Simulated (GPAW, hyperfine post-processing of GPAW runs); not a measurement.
# Reading the 119Sn spectrum of NiSnO3

Calculated values: DFT, revPBE+U, plane-wave PAW, GPAW setups, collinear spin, scalar-relativistic (GPAW), contact and point-dipole shifts scaled to 320 K with Θ = 0 K (a pure Curie law); spin-only moments, above the ordering temperature.

```xyz
10
Lattice="2.6585 1.5349 4.7189 -2.6585 1.5349 4.7189 0.0000 -3.0698 4.7189" Properties=species:S:1:pos:R:3 pbc="T T T"
Sn    0.0000    0.0000   12.0869
Sn    0.0000    0.0000    2.0698
Ni    0.0000    0.0000    9.1526
Ni    0.0000    0.0000    5.0041
O    -0.8063   -1.6933    8.2494
O     1.8695    0.1484    8.2494
O     1.0633   -1.5449    5.9073
O    -1.0633    1.5449    8.2494
O    -1.8695   -0.1484    5.9073
O     0.8063    1.6933    5.9073
```

119Sn MAS at 11.7 T (186.8 MHz), 40 kHz, 320 K; contact and dipolar shift alone, no orbital or quadrupolar part; lines under 1.5 % of the strongest are left out. Lines of the NMR spectrum (strongest = 100):

```csv
position (ppm),intensity
16760.7,1.6
16974.8,23
17188.9,100
17403.1,14
17617.2,5.5
```

Q: Find the isotropic shifts among the lines and assign them to the Sn sites.

Sidebands are spaced by 214 ppm (the spinning rate over the resonance of 186.8 MHz). An isotropic line need not be the tallest: it is the area-weighted centre of its own family of sidebands, and the one that stays put when the rate is changed. Isotropic shifts: 17189 ppm for atom 1 and the 1 atom equivalent to it (10 Ni through links of 85° (3), 118° (3) and 132° (6)), reduced anisotropy 339 ppm.

Cost of the run (GPAW, SCF, revPBE+U, spin-polarised, NiSnO3, 10 atoms, k-mesh 4×4×4, cutoff 500 eV): 87 s of wall time on 4 MPI ranks of Arm Neoverse V1, shared host.

[Logs are printed without paths, hosts, clocks, repeated set-up lines and the standing remarks that a program may print on its own settings, such as how far it seeks lower states.]

[Hosts, paths, dates, database ids (printed as entryN), source tags and the programs' standing remarks are cut or masked in the printed files.]
